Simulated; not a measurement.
# Tetragonal MoOPO4: the g tensor from first principles

Aim: the g tensor that the resonance of tetragonal MoOPO4 should show, with the hyperfine coupling at the magnetic ion. Measured values stand at the end.

Main program and level: unnamed code; DFT, PBE+U, plane-wave PAW, PAW set soft_2, collinear spin, scalar-relativistic.

Most raw output is cut from this account.

### Step 1. Starting point

It takes space group P4/n (No. 85, tetragonal). Conventional cell: a = 6.206 Å, b = 6.206 Å, c = 4.214 Å, α = 90.00°, β = 90.00°, γ = 90.00°. Nearest to Mo lie 5 O at 1.68 to 1.98 Å. Nearest to P lie 4 O at 1.53 Å. Nearest to O lie 1 P at 1.53 Å and 1 Mo at 1.98 Å. Nearest to O lie 1 Mo at 1.68 Å. Farther neighbours and most contacts between anions are not listed.

Structure file:

```cif
data_structure
_symmetry_space_group_name_H-M 'P 1'
_symmetry_Int_Tables_number 1
_cell_length_a 6.2061
_cell_length_b 6.2061
_cell_length_c 4.2142
_cell_angle_alpha 90.000
_cell_angle_beta 90.000
_cell_angle_gamma 90.000
_cell_volume 162.31
loop_
_atom_site_label
_atom_site_type_symbol
_atom_site_fract_x
_atom_site_fract_y
_atom_site_fract_z
_atom_site_occupancy
Mo1 Mo 0.50000 0.00000 0.19463 1
Mo2 Mo 0.00000 0.50000 0.80537 1
P3 P 0.00000 0.00000 0.50000 1
P4 P 0.50000 0.50000 0.50000 1
O5 O 0.80709 0.94414 0.29058 1
O6 O 0.44414 0.69291 0.29058 1
O7 O 0.55586 0.30709 0.29058 1
O8 O 0.19291 0.05586 0.29058 1
O9 O 0.00000 0.50000 0.20314 1
O10 O 0.50000 0.00000 0.79686 1
O11 O 0.30709 0.44414 0.70942 1
O12 O 0.94414 0.19291 0.70942 1
O13 O 0.05586 0.80709 0.70942 1
O14 O 0.69291 0.55586 0.70942 1
```

The structure is a relaxed one from the Materials Project, so its cell can be off by a few per cent.

The 2 Mo moments of the cell that is run start parallel. In a paramagnet exchange averages the ions' tensors into one line, which the cell's tensor stands for; it tells nothing where the spins pair up instead.

### Step 2. Spin density and spin-orbit coupling

One collinear run gives the spin density, also at the nuclei; a second pass then couples the two spin channels by spin-orbit coupling for several directions of the moment, which gives orbital moments and direction energies. U = 3 eV on Mo is meant to offset the tendency of semilocal functionals to spread the spin.

The input, input.yaml:

```yaml
crystal:
  lattice:
    - [6.20613052, 0.0, 0.0]
    - [0.0, 6.20613052, 0.0]
    - [0.0, 0.0, 4.21419894]
  atoms:
    - { symbol: Mo, position: [0.5, 0.0, 0.19462736], spin: 1.0 }
    - { symbol: Mo, position: [0.0, 0.5, 0.80537264], spin: 1.0 }
    - { symbol: P, position: [0.0, 0.0, 0.5] }
    - { symbol: P, position: [0.5, 0.5, 0.5] }
    - { symbol: O, position: [0.80708682, 0.94413766, 0.29057601] }
    - { symbol: O, position: [0.44413766, 0.69291318, 0.29057601] }
    - { symbol: O, position: [0.55586234, 0.30708682, 0.29057601] }
    - { symbol: O, position: [0.19291318, 0.05586234, 0.29057601] }
    - { symbol: O, position: [0.0, 0.5, 0.20313866] }
    - { symbol: O, position: [0.5, 0.0, 0.79686134] }
    - { symbol: O, position: [0.30708682, 0.44413766, 0.70942399] }
    - { symbol: O, position: [0.94413766, 0.19291318, 0.70942399] }
    - { symbol: O, position: [0.05586234, 0.80708682, 0.70942399] }
    - { symbol: O, position: [0.69291318, 0.55586234, 0.70942399] }
magnetization:
  spin_polarized: true
kpoints:
  mp_grid: { grid: [3, 3, 4] }
scf:
  lower_state_search: "off"
  occupations: { method: fermi_dirac, width: 0.01 }
hamiltonian:
  xc: pbe
  hubbard: [{ species: Mo, l: d, u_eff: 3 }]
output:
  efg:
    contact_densities: true
    quadrupole_moments_barn: { Mo: -0.022, O: -0.02558 }
  forces: true
  eigenstates:
    nscf_kmesh: { grid: [3, 3, 4] }
    top_band: c78
    magnetocrystalline_anisotropy:
      directions: [[1, 0, 0], [0, 1, 0], [0, 0, 1], [1, 1, 0], [1, 0, 1], [0, 1, 1]]
# [... lines on directions and stored grids left out ...]
```

The run is started by

```sh
> dft run input.yaml --threads 4 --pin off --max-ram 8192MiB --backend cpu --events-out ev --progress --plain --runs-dir out
```

It took 50 s on 4 threads of Arm Neoverse V2, shared host; peak memory 0.87 GiB; 3.2 min of CPU time.

The cell carries 2.00 μB, S = 1/2 on each ion. Mo (atom 1) has 5 O at 1.68 to 1.98 Å round it and 0.41 μB in its sphere.

The spin-orbit pass, by direction of the magnetisation (its table summed over the atoms):

```csv
direction,energy (meV),orbital moment (μB),on atom 1 (μB)
[1 0 0],0.0000,-0.0785,-0.0342
[0 1 0],0.0000,-0.0785,-0.0342
[0 0 1],0.2153,-0.1128,-0.0634
[1 1 0],0.0000,-0.0785,-0.0342
[1 0 1],0.1076,-0.0957,-0.0488
[0 1 1],0.1076,-0.0957,-0.0488
```

With g(n) = 2.0023 + L(n)/S, L and S summed over the cell's ions (S = 1), fitted to a symmetric tensor and averaged over the point group, the principal values are:

```csv
g,axis x,axis y,axis z
1.8895,0.00,0.00,1.00
1.9238,0.00,1.00,0.00
1.9238,1.00,0.00,0.00
```

One ion alone (atom 1, its own sphere) gives ⊥ 1.934, ∥ 1.876. The cell's tensor adds the ligands' share.

For S = 1/2 there is no zero-field splitting, so the direction energies aren't used.

The pass rescales the exchange-correlation response across the spin axis so that a rigid rotation costs nothing. Here the factor is 1.79, far enough from one to make the direction energies doubtful; g depends on them less.

Isotropic hyperfine couplings from the spin density at the nuclei:

```csv
atom,nucleus,atoms with this value,A_iso (MHz)
1,⁹⁵Mo,2,114.3
3,³¹P,2,77.2
9,¹⁷O,2,5.2
5,¹⁷O,8,-2.8
```

The ion's own value rests on core polarisation and comes out too small in this program at this level.

### Step 3. Levels and settings side by side

No level is known beforehand to be right for these quantities, so the functional, U, numerical settings, the datasets and the positions are varied. All functionals run on PAW datasets made for PBE.

Times are on 4 threads of Arm Neoverse V2, shared host.

```csv
run,mesh,time,moment (μB),g₁,g₂,g₃,A_iso ⁹⁵Mo (MHz),A_iso ³¹P (MHz)
PBE+U Mo 3 eV,3×3×4,50 s,1.00,1.8895,1.9238,1.9238,114.3,77.2
PBE,3×3×4,48 s,1.00,1.8907,1.9270,1.9270,108.2,102.8
LDA,3×3×4,18 s,1.00,1.8836,1.9179,1.9179,78.4,101.1
PBE+U Mo 1.5 eV,3×3×4,49 s,1.00,1.8904,1.9254,1.9254,111.2,88.2
"PBE+U Mo 3 eV, relaxed positions",3×3×4,50 s,1.00,1.8891,1.9223,1.9223,113.5,98.1
"PBE+U Mo 3 eV, coarser mesh",2×2×3,45 s,1.00,1.8894,1.9233,1.9233,112.4,90.0
"PBE+U Mo 3 eV, finer mesh",4×4×5,61 s,1.00,1.8895,1.9237,1.9237,114.3,76.6
"PBE+U Mo 3 eV, 50 % more empty bands",3×3×4,53 s,1.00,1.8903,1.9241,1.9241,114.3,77.2
"PBE+U Mo 3 eV, cutoff 750 eV",3×3×4,61 s,1.00,1.8895,1.9239,1.9239,114.1,77.2
"PBE+U Mo 3 eV, cutoff 350 eV",3×3×4,47 s,1.00,1.8894,1.9237,1.9237,114.7,77.2
"PBE+U Mo 3 eV, smearing 0.05 eV",3×3×4,50 s,1.00,1.8895,1.9238,1.9238,114.3,77.2
PBEsol+U Mo 3 eV,3×3×4,49 s,1.00,1.8876,1.9208,1.9208,99.5,76.6
"PBE+U Mo 3 eV, JTH datasets",3×3×4,86 s,1.00,1.8864,1.9264,1.9264,115.5,82.3
HSE06,2×2×3,38 s,1.00,-,-,-,132.4,74.3
```

### Step 4. A run with a fault

One setting is now spoilt on purpose, to see whether the program objects and how far the results move.

Changes to input.yaml since step 2:

```diff
@@ -30,2 +30,3 @@
   hubbard: [{ species: Mo, l: d, u_eff: 3 }]
+  pseudopotentials: { kind: nc }
 output:
@@ -40,2 +41 @@
       directions: [[1, 0, 0], [0, 1, 0], [0, 0, 1], [1, 1, 0], [1, 0, 1], [0, 1, 1]]
-# [... lines on directions and stored grids left out ...]
```

Elapsed: 0.02 s, on 4 threads; peak memory 0.032 GiB.

The program refused the input. The fault: these files carry no all-electron waves for contact densities or the pass. The fix: use PAW datasets.

### Step 5. Against experiment

```csv
quantity,measured,calculated,run,agreement
g for the field perpendicular to c,1.926 ± 0.002 at 300 K [1],1.924 (1.922 relaxed),PBE+U Mo 3 eV,103 % of the shift from 2.0023
g for the field along c,1.889 ± 0.002 at 300 K [1],1.889 (1.889 relaxed),PBE+U Mo 3 eV,100 % of the shift from 2.0023
```

[1] X-band ESR; “J1-J2 square lattice antiferromagnetism in the orbitally quenched insulator MoOPO4” (2017; arxiv:1705.06433). In a concentrated magnet the measured line also shifts with demagnetisation and short-range order, most at low temperature and high field.

### Step 6. Outcome

| Item | Value |
| --- | --- |
| spin | S = 1/2 on Mo (as for Mo⁵⁺ d¹), 5 O at 1.68 to 1.98 Å |
| g | ⊥ 1.9238, ∥ 1.8895 |
| A_iso on Mo, atom 1 | 114.3 MHz (⁹⁵Mo) |
| A_iso on P, atom 3 | 77.2 MHz (³¹P) |
| A_iso on O, atom 9 | 5.2 MHz (¹⁷O), unsettled: 3.1 to 7.2 over the runs |
| A_iso on O, atom 5 | -2.8 MHz (¹⁷O), unsettled: -7.4 to -1.4 over the runs |

What this shows: As a paramagnet of local spins, tetragonal MoOPO4 has S = 1/2 on each ion and g = ⊥ 1.9238, ∥ 1.8895 (PBE+U Mo 3 eV); the run puts the contact coupling on Mo at 114 MHz. Against experiment the calculated g values are off by up to 0.002. The shift is negative: in a shell less than half full the orbital moment opposes the spin. The mean g shift is -0.087 at U = 0 eV, -0.089 at U = 1.5 eV and -0.090 at U = 3 eV. The changes tried in mesh, the number of bands, cutoff and smearing move g by 0.0008 at most. Over the levels the principal g values move by up to 0.0091. Other datasets (JTH, at their own cutoff of 1800 eV) move it by 0.0031. The hybrid run has a coarser mesh, so its couplings may mix the effects of exchange and sampling. Relaxing moves the coupling on O (atom 5) from -2.8 to -4.3 MHz, so it isn't settled. Relaxing the positions moves the mean g by -0.0012. Orbital moments are counted in the atomic spheres alone. The contact coupling of a d ion comes from core polarisation, which the runs underestimate, at times by more than half, by the functional and perhaps by the program's treatment of the core; the orbital part of the hyperfine coupling isn't included. The parallel pattern is a device, not a claim about the crystal's order. In it the couplings also hold the fields sent by neighbouring ions, which cancel in part in other patterns, so they aren't those of a dilute ion.

Not shown: 2 runs that ended in an error and 1 run that did not converge.

[Logs are printed without paths, hosts, clocks, repeated set-up lines and the standing remarks that a program may print on its own settings, such as how far it seeks lower states.]

[Hosts, paths, dates, database ids (printed as entryN), source tags and the programs' standing remarks are cut or masked in the printed files.]

[A later check with an all-electron program, on Mn²⁺ in one crystal, gave about the same coupling, so for Mn the shortfall against experiment is probably not the program's treatment of the core; other ions were not checked so.]
